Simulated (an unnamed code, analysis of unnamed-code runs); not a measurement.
# A hop of O in TaAlO4 (C2/m), charge +2

Wanted: path and barrier of a jump of O in TaAlO4 (C2/m) at charge +2. The case: V_O hop (2.5 Å), in a cell of 48 host atoms with 1 O taken out.

Main program and level: unnamed code; plane-wave PAW DFT, LDA; nudged elastic band between two relaxed defect structures at fixed charge in a uniform background.

## 1. The starting structure

The cell holds 47 atoms: 8 Ta, 8 Al and 31 O. Its edges and angles: a = 7.420 Å, b = 11.800 Å, c = 12.622 Å, α = 35.2°, β = 95.8°, γ = 78.5°. It derives from TaAlO4 (space group C2/m). Nearest the centre at fractional (0.610, 0.562, 0.640): O20 at 1.24 Å, Al16 at 1.49 Å, Ta3 at 1.63 Å, O44 at 2.37 Å, O26 at 2.38 Å, Al10 at 2.43 Å, O36 at 2.44 Å, O39 at 2.75 Å. The cell carries charge +2.

The cell's shortest repeat is 7.4 Å.

## 2. Relaxation of the start point, charge +2

The ends come first: from an unrelaxed start the top is counted from too high an energy, and the barrier comes out too low. Small random displacements break the symmetry of the ideal sites, so that the defect can distort if it gains by it. The charge of +2 is set by the electron count, and a uniform background keeps the cell neutral.

The input, qp2.start/input.yaml:

```yaml
crystal:
  lattice:
    - [-1.95138911, 3.74990733, 6.0985647]
    - [10.10038375, 0.0, 6.1005977]
    - [12.05177286, 3.74990733, 0.00203299]
  atoms:
    - { symbol: Ta, position: [0.06302152, 0.16895866, 0.43697848] }
    - { symbol: Ta, position: [0.06302152, 0.16895866, 0.93697848] }
    - { symbol: Ta, position: [0.56302152, 0.66895866, 0.43697848] }
    - { symbol: Ta, position: [0.56302152, 0.66895866, 0.93697848] }
    - { symbol: Ta, position: [0.43697848, 0.33104134, 0.06302152] }
    - { symbol: Ta, position: [0.43697848, 0.33104134, 0.56302152] }
    - { symbol: Ta, position: [0.93697848, 0.83104134, 0.06302152] }
    - { symbol: Ta, position: [0.93697848, 0.83104134, 0.56302152] }
    - { symbol: Al, position: [0.31007227, 0.51089678, 0.18992773] }
    - { symbol: Al, position: [0.31007227, 0.51089678, 0.68992773] }
    - { symbol: Al, position: [0.81007227, 0.01089678, 0.18992773] }
    - { symbol: Al, position: [0.81007227, 0.01089678, 0.68992773] }
    - { symbol: Al, position: [0.18992773, 0.98910322, 0.31007227] }
    - { symbol: Al, position: [0.18992773, 0.98910322, 0.81007227] }
    - { symbol: Al, position: [0.68992773, 0.48910322, 0.31007227] }
    - { symbol: Al, position: [0.68992773, 0.48910322, 0.81007227] }
    - { symbol: O, position: [0.27995597, 0.92200693, 0.22004403] }
    - { symbol: O, position: [0.27995597, 0.92200693, 0.72004403] }
    - { symbol: O, position: [0.77995597, 0.42200693, 0.22004403] }
    - { symbol: O, position: [0.77995597, 0.42200693, 0.72004403] }
    - { symbol: O, position: [0.22004403, 0.57799307, 0.27995597] }
    - { symbol: O, position: [0.22004403, 0.57799307, 0.77995597] }
    - { symbol: O, position: [0.72004403, 0.07799307, 0.27995597] }
    - { symbol: O, position: [0.72004403, 0.07799307, 0.77995597] }
    - { symbol: O, position: [0.40410017, 0.46192015, 0.09589983] }
    - { symbol: O, position: [0.40410017, 0.46192015, 0.59589983] }
    - { symbol: O, position: [0.90410017, 0.96192015, 0.09589983] }
    - { symbol: O, position: [0.90410017, 0.96192015, 0.59589983] }
    - { symbol: O, position: [0.09589983, 0.03807985, 0.40410017] }
    - { symbol: O, position: [0.09589983, 0.03807985, 0.90410017] }
    - { symbol: O, position: [0.59589983, 0.53807985, 0.40410017] }
    - { symbol: O, position: [0.59589983, 0.53807985, 0.90410017] }
    - { symbol: O, position: [0.30752488, 0.16616639, 0.19247512] }
    - { symbol: O, position: [0.30752488, 0.16616639, 0.69247512] }
    - { symbol: O, position: [0.80752488, 0.66616639, 0.19247512] }
    - { symbol: O, position: [0.80752488, 0.66616639, 0.69247512] }
    - { symbol: O, position: [0.19247512, 0.33383361, 0.30752488] }
    - { symbol: O, position: [0.19247512, 0.33383361, 0.80752488] }
    - { symbol: O, position: [0.69247512, 0.83383361, 0.30752488] }
    - { symbol: O, position: [0.69247512, 0.83383361, 0.80752488] }
    - { symbol: O, position: [0.06023121, 0.79760417, 0.43976879] }
    - { symbol: O, position: [0.06023121, 0.79760417, 0.93976879] }
    - { symbol: O, position: [0.56023121, 0.29760417, 0.43976879] }
    - { symbol: O, position: [0.56023121, 0.29760417, 0.93976879] }
    - { symbol: O, position: [0.43976879, 0.70239583, 0.06023121] }
    - { symbol: O, position: [0.93976879, 0.20239583, 0.06023121] }
    - { symbol: O, position: [0.93976879, 0.20239583, 0.56023121] }
total_charge: 2
basis:
  ecutwfc: 420
  xc_grid: 2
hamiltonian:
  xc: lda
kpoints:
  mp_grid: { grid: [1, 1, 1] }
scf:
  occupations: { method: fixed }
  max_iter: 80
output:
  forces: true
relax:
  f_tol: 0.02
  max_steps: 70
  random_displacement: { amplitude: 0.03, seed: 5819 }
```

The run is started by

```bash
$ dft run input.yaml --threads 4 --pin off --max-ram 7536MiB --backend cpu --events-out ev --progress --plain --runs-dir out
```

Numbers of over 12 decimals in the logs are rounded to 6 here.

The log of the run:

```text
[... repeated set-up lines and file paths are left out, and long positions are rounded to six places ...]
The last accepted step is kept in <dir> (removed where the run ends without a failure and the disk answers)
Engine: dft, aarch64-unknown-linux-gnu
Pseudopotentials: kind: paw
Pseudopotential: Ta, paw, valence charge 13, recommended cutoff 420 eV (normal), Ta.paw
Pseudopotential: Al, paw, valence charge 3, recommended cutoff 420 eV (normal), Al.paw
Pseudopotential: O, paw, valence charge 6, recommended cutoff 420 eV (normal), O.paw
Functional definition: SPW92
  exchange = slater_x
  correlation = pw_c
Crystal: 47 atoms, lattice volume = 551.255 Å³
Basis set: ecut = 420 eV, 10815 PW (Γ), exchange–correlation on 100×160×180 points (8 copies of the dense FFT grid, shifted against one another)
Bands: 203, of which v1, the nominal top of the filled ones, is band 156 counted from 1 (155 counted from 0)
Symmetry: 1 space group operations
k-points: 1
Non-local potential: Ta, projectors of the file, l = 0: 3, l = 1: 2, l = 2: 2, l = 3: 1
Non-local potential: Al, projectors of the file, l = 0: 2, l = 1: 2, l = 2: 1
Non-local potential: O, projectors of the file, l = 0: 2, l = 1: 2, l = 2: 1
PAW form: soft (Blöchl's): semilocal exchange-correlation on the pseudo side does not see the compensation charge
PAW frozen core: Ta, regenerated for the run's functional, and the local potential with it (the file was generated under x = pbe(κ = 0.804, μ = 0.219515), c = pbe(β = 0.066725))
PAW frozen core: Al, regenerated for the run's functional, and the local potential with it (the file was generated under x = pbe(κ = 0.804, μ = 0.219515), c = pbe(β = 0.066725))
PAW frozen core: O, regenerated for the run's functional, and the local potential with it (the file was generated under x = pbe(κ = 0.804, μ = 0.219515), c = pbe(β = 0.066725))
PAW one-centre angular grid: Ta, 590 points (default); XC on 64 Gauss nodes
PAW one-centre angular grid: Al, 110 points (default); XC on 64 Gauss nodes
PAW one-centre angular grid: O, 110 points (default); XC on 64 Gauss nodes
Initial density: superposition of atomic densities (neutral atoms scaled as one to the charged cell's electrons: chi_scale 0, normalization atom), corrected by the library's trained network
Initial wavefunctions: pseudopotential atomic-orbital guess
Functional: x = slater, c = lda
SCF iter   1: F=—  HF=-98855.856444 eV  |F-HF|=—  |Δ(HF+E_count)|=         —  Δρ=1.79e-2  dr2=6.53e0  ethr=1.77e-3  ⟨swp⟩=6.0  Hψ=735  notcnv=0  defer=45
preconditioner: auto → Resta (q_TF=auto, 2.481 Å⁻¹)  ε∞=4.8  [insulator: Δε(μ)=1.977 eV  Ē_g=12.794 eV  n_scr=128 (ndim 8)  ℏωp=24.9 eV  f_vac=0.095  ε∞_Penn≈4.8]
SCF iter   2: F=—  HF=-98854.425711 eV  |F-HF|=—  |Δ(HF+E_count)|=    1.43e0  Δρ=1.03e-2  dr2=1.73e0  ethr=1.77e-3  ⟨swp⟩=3.0  Hψ=217  notcnv=0  defer=43
SCF iter   3: F=—  HF=-98854.014146 eV  |F-HF|=—  |Δ(HF+E_count)|=   4.12e-1  Δρ=1.01e-2  dr2=5.53e-1  ethr=5.54e-4  ⟨swp⟩=3.0  Hψ=272  notcnv=0  defer=42
automatic band count: iteration 3 solves 200 bands in place of 203: the levels show a gap, and the empty bands left out lie too high to hold charge; the band table lists the bands solved (type scf.n_extra_bands for more)
SCF iter   4: F=—  HF=-98853.889985 eV  |F-HF|=—  |Δ(HF+E_count)|=   1.24e-1  Δρ=2.11e-3  dr2=3.39e-2  ethr=1.77e-4  ⟨swp⟩=2.0  Hψ=318  notcnv=0  defer=41
SCF iter   5: F=—  HF=-98853.884825 eV  |F-HF|=—  |Δ(HF+E_count)|=   5.16e-3  Δρ=1.59e-3  dr2=1.66e-2  ethr=1.09e-5  ⟨swp⟩=3.0  Hψ=312  notcnv=0  defer=42
SCF iter   6: F=—  HF=-98853.881746 eV  |F-HF|=—  |Δ(HF+E_count)|=   3.08e-3  Δρ=3.66e-4  dr2=1.02e-3  ethr=5.32e-6  ⟨swp⟩=2.0  Hψ=256  notcnv=0  defer=42
SCF iter   7: F=—  HF=-98853.881721 eV  |F-HF|=—  |Δ(HF+E_count)|=   2.47e-5  Δρ=2.07e-4  dr2=2.66e-4  ethr=3.26e-7  ⟨swp⟩=2.0  Hψ=305  notcnv=0  defer=41
SCF iter   8: F=—  HF=-98853.881696 eV  |F-HF|=—  |Δ(HF+E_count)|=   2.50e-5  Δρ=8.93e-5  dr2=5.64e-5  ethr=8.53e-8  ⟨swp⟩=2.0  Hψ=283  notcnv=0  defer=41
SCF iter   9: F=—  HF=-98853.881696 eV  |F-HF|=—  |Δ(HF+E_count)|=   7.91e-8  Δρ=4.09e-5  dr2=1.86e-5  ethr=1.81e-8  ⟨swp⟩=2.0  Hψ=259  notcnv=0  defer=41
SCF iter  10: F=-98853.881693 eV  HF=-98853.881694 eV  |F-HF|=7.64e-7  |Δ(HF+E_count)|=   1.71e-6  Δρ=1.69e-5  dr2=2.11e-6  ethr=3.21e-9  ⟨swp⟩=4.0  Hψ=595  notcnv=0
SCF 1 converged in 10 iterations: F = -98853.881693 eV  dr2 = 2.11e-6
  greatest PAW one-centre occupation: 1.000 electrons in one spin orbital (limit 2), on the Ta atom at site 2 (counted from 0), in its partial waves of l = 0
relax step   1: F+E_penalty+E_count = -98853.88169336 eV  Δ(F+E_penalty+E_count) = +0.000e0 eV  max|allowed force component| = 5.102e0 eV/Å  Δτ_max = 0.0000 Å  (10 SCF iters, dr2 threshold 1.00e-5 eV, accepted)
[... the SCF cycles and remarks between the steps are left out from here to the last step ...]
relax step   2: F+E_penalty+E_count = -98856.55478141 eV  Δ(F+E_penalty+E_count) = -2.673e0 eV  max|allowed force component| = 2.067e0 eV/Å  Δτ_max = 0.1834 Å  (7 SCF iters, dr2 threshold 1.00e-4 eV, accepted)
relax step   3: F+E_penalty+E_count = -98856.71083930 eV  Δ(F+E_penalty+E_count) = -1.561e-1 eV  max|allowed force component| = 2.255e0 eV/Å  Δτ_max = 0.2000 Å  (8 SCF iters, dr2 threshold 1.00e-4 eV, accepted)
relax step   4: F+E_penalty+E_count = -98857.11835375 eV  Δ(F+E_penalty+E_count) = -4.075e-1 eV  max|allowed force component| = 6.234e-1 eV/Å  Δτ_max = 0.2000 Å  (7 SCF iters, dr2 threshold 1.00e-4 eV, accepted)
relax step   5: F+E_penalty+E_count = -98857.23559136 eV  Δ(F+E_penalty+E_count) = -1.172e-1 eV  max|allowed force component| = 4.016e-1 eV/Å  Δτ_max = 0.2000 Å  (7 SCF iters, dr2 threshold 2.97e-5 eV, accepted)
relax step   6: F+E_penalty+E_count = -98857.28375551 eV  Δ(F+E_penalty+E_count) = -4.816e-2 eV  max|allowed force component| = 1.475e-1 eV/Å  Δτ_max = 0.0704 Å  (6 SCF iters, dr2 threshold 1.23e-5 eV, accepted)
relax step   7: F+E_penalty+E_count = -98857.28764186 eV  Δ(F+E_penalty+E_count) = -3.886e-3 eV  max|allowed force component| = 3.370e-2 eV/Å  Δτ_max = 0.0203 Å  (6 SCF iters, dr2 threshold 2.94e-6 eV, accepted)
SCF iter   1: F=—  HF=-98857.288218 eV  |F-HF|=—  |Δ(HF+E_count)|=         —  Δρ=4.14e-4  dr2=5.70e-4  ethr=1.44e-6  ⟨swp⟩=3.0  Hψ=366  notcnv=0  defer=42
automatic band count: iteration 1 solves 200 bands in place of 203: the levels show a gap, and the empty bands left out lie too high to hold charge; the band table lists the bands solved (type scf.n_extra_bands for more)
SCF iter   2: F=—  HF=-98857.288083 eV  |F-HF|=—  |Δ(HF+E_count)|=   1.35e-4  Δρ=2.09e-4  dr2=1.51e-4  ethr=1.83e-7  ⟨swp⟩=3.0  Hψ=354  notcnv=0  defer=41
SCF iter   3: F=—  HF=-98857.288052 eV  |F-HF|=—  |Δ(HF+E_count)|=   3.12e-5  Δρ=1.08e-4  dr2=5.64e-5  ethr=4.84e-8  ⟨swp⟩=2.0  Hψ=308  notcnv=0  defer=40
SCF iter   4: F=—  HF=-98857.288019 eV  |F-HF|=—  |Δ(HF+E_count)|=   3.31e-5  Δρ=1.93e-5  dr2=2.17e-6  ethr=1.81e-8  ⟨swp⟩=2.0  Hψ=264  notcnv=0  defer=40
SCF iter   5: F=—  HF=-98857.288018 eV  |F-HF|=—  |Δ(HF+E_count)|=   3.62e-7  Δρ=9.74e-6  dr2=4.88e-7  ethr=6.96e-10  ⟨swp⟩=2.0  Hψ=308  notcnv=0  defer=40
SCF iter   6: F=-98857.288018 eV  HF=-98857.288018 eV  |F-HF|=2.47e-8  |Δ(HF+E_count)|=   8.57e-8  Δρ=3.21e-6  dr2=6.00e-8  ethr=3.21e-11  ⟨swp⟩=3.0  Hψ=759  notcnv=0
SCF 8 converged in 6 iterations: F = -98857.288018 eV  dr2 = 6.00e-8
relax step   8: F+E_penalty+E_count = -98857.28801830 eV  Δ(F+E_penalty+E_count) = -3.764e-4 eV  max|allowed force component| = 5.176e-3 eV/Å  Δτ_max = 0.0052 Å  (6 SCF iters, accepted)
SCF converged after 6 iterations
Free energy (F): -98857.288018 eV
Harris-Foulkes:  -98857.288018 eV  (|F-HF|=2.47e-8)
Internal energy: -98857.288018 eV  (E = F + TS)
E sigma→0 (E₀):  -98857.288018 eV
Fermi energy:    6.574281 eV
--- Per-component energies (eV) ---
  E_band       = -2166.981803
  E_kinetic    = 8539.504607
  E_local      = -21803.327400  (includes V_loc(G=0)·N_el)
  E_nonlocal   = 1794.212461
  E_hartree    = 8088.828555
  E_xc         = -4282.975437
  E_vxc        = -4739.104726  (∫ρ·V_xc dr)
  E_paw        = -73314.657691  (= ΣΔE_a)
  E_vpaw       = -2136.002204  (= ΣTr[D̂ρ^β])
  E_aug_tail   = 0.079688  (compensation charges beyond the density's cutoff)
  E_ewald      = -17884.474322
  E_core_change = 5.521521  (= ΣΔE_core)
  E_smearing   = -0.000000  (= −TS)
  E_closure    = 0.000000  (closes the sum)
  E_deformation_potential = 32.672188  (in the stress; not in F)
  Σ components = -98857.288018   (vs F -98857.288018, Δ=0.00e0)
--- Forces (eV/Å), atoms counted from 1 ---
  atom   1  Ta    -0.00173456     0.00190629    -0.00169406
  atom   2  Ta     0.00449914     0.00012695     0.00217925
  atom   3  Ta     0.00226602    -0.00030699    -0.00516846
  [... 6 atoms left out ...]
  atom  10  Al     0.00197824     0.00212106     0.00063608
  [... 5 atoms left out ...]
  atom  16  Al     0.00059456     0.00175402    -0.00229695
  atom  17  O     -0.00048720     0.00199300    -0.00018699
  [... 2 atoms left out ...]
  atom  20  O      0.00088828    -0.00246034    -0.00052598
  [... 5 atoms left out ...]
  atom  26  O      0.00031630     0.00031685    -0.00123750
  [... 9 atoms left out ...]
  atom  36  O     -0.00021246    -0.00077627    -0.00141526
  [... 2 atoms left out ...]
  atom  39  O     -0.00093547     0.00034299     0.00330372
  [... 4 atoms left out ...]
  atom  44  O      0.00200324    -0.00079634    -0.00019584
  [... 1 atom left out ...]
  atom  46  O     -0.00250906    -0.00013046     0.00341275
  [... 1 atom left out ...]
  max |Σ_I F_I| component: 4.19e-5 eV/Å
--- Relaxed structure (8 steps of the walk, 8 accepted, 0 SCFs on fresh bases) ---
  F+E_penalty+E_count = -98857.28801830 eV   max|allowed force component| = 5.176e-3 eV/Å
  atoms:
    - { symbol: Ta, position: [0.064708, 0.169777, 0.437775] }
    - { symbol: Ta, position: [0.057733, 0.159163, 0.942481] }
    - { symbol: Ta, position: [0.570609, 0.665245, 0.429562] }
    [... 6 atoms left out ...]
    - { symbol: Al, position: [0.297708, 0.490652, 0.702402] }
    [... 5 atoms left out ...]
    - { symbol: Al, position: [0.714838, 0.473351, 0.833497] }
    - { symbol: O, position: [0.288145, 0.919814, 0.227036] }
    [... 2 atoms left out ...]
    - { symbol: O, position: [0.773180, 0.434776, 0.712025] }
    [... 5 atoms left out ...]
    - { symbol: O, position: [0.410331, 0.477244, 0.589800] }
    [... 9 atoms left out ...]
    - { symbol: O, position: [0.783587, 0.687384, 0.670604] }
    [... 2 atoms left out ...]
    - { symbol: O, position: [0.697019, 0.834682, 0.303101] }
    [... 4 atoms left out ...]
    - { symbol: O, position: [0.551548, 0.330932, 0.909757] }
    [... 1 atom left out ...]
    - { symbol: O, position: [0.938325, 0.202803, 0.061832] }
    [... 1 atom left out ...]
```

It took 18 s on 4 threads of Arm Neoverse V2, shared host; peak memory 0.67 GiB.

Step by step:

| step | energy less that of the first step (eV) | largest force component (eV/Å) |
| --- | --- | --- |
| 1 | 0.0000 | 5.1019 |
| 2 | -2.6731 | 2.0670 |
| 3 | -2.8291 | 2.2547 |
| 4 | -3.2367 | 0.6234 |
| 5 | -3.3539 | 0.4016 |
| 6 | -3.4021 | 0.1475 |
| 7 | -3.4059 | 0.0337 |
| 8 | -3.4063 | 0.0052 |

The atoms that moved most (Å, from the sites as typed, ahead of the random displacement, the mean shift of all atoms taken out):

| atom | dx | dy | dz | length |
| --- | --- | --- | --- | --- |
| O44 | -0.011 | -0.146 | 0.151 | 0.210 |
| O41 | -0.011 | 0.146 | 0.151 | 0.210 |
| O22 | 0.040 | 0.000 | -0.203 | 0.206 |
| Al13 | 0.072 | -0.181 | 0.056 | 0.202 |
| Al16 | 0.072 | 0.181 | 0.056 | 0.202 |
| Al10 | -0.033 | 0.000 | -0.198 | 0.201 |
| O36 | -0.005 | -0.172 | -0.016 | 0.173 |
| O33 | -0.005 | 0.172 | -0.016 | 0.173 |

Neighbours of O20 at the end:

| atom | distance (Å) |
| --- | --- |
| Ta3 | 1.950 |
| Al16 | 1.985 |
| Ta2 | 2.012 |
| O46 | 2.510 |
| O36 | 2.592 |
| O44 | 2.659 |
| O26 | 2.691 |
| O38 | 2.779 |
| O39 | 2.785 |

This step gave:

```
free energy                                                                                       : -98857.2880 eV
largest move from the ideal geometry of this structure, a common shift of the far atoms taken out : 0.2196 Å
```

The relaxation gained 3.406 eV and ended with a largest force component of 0.0052 eV/Å.

(Part 1 of 4 ends here.)

[Logs are printed without paths, hosts, clocks, repeated set-up lines and the standing remarks that a program may print on its own settings, such as how far it seeks lower states.]

[Hosts, paths, dates, database ids (printed as entryN), source tags and the programs' standing remarks are cut or masked in the printed files.]
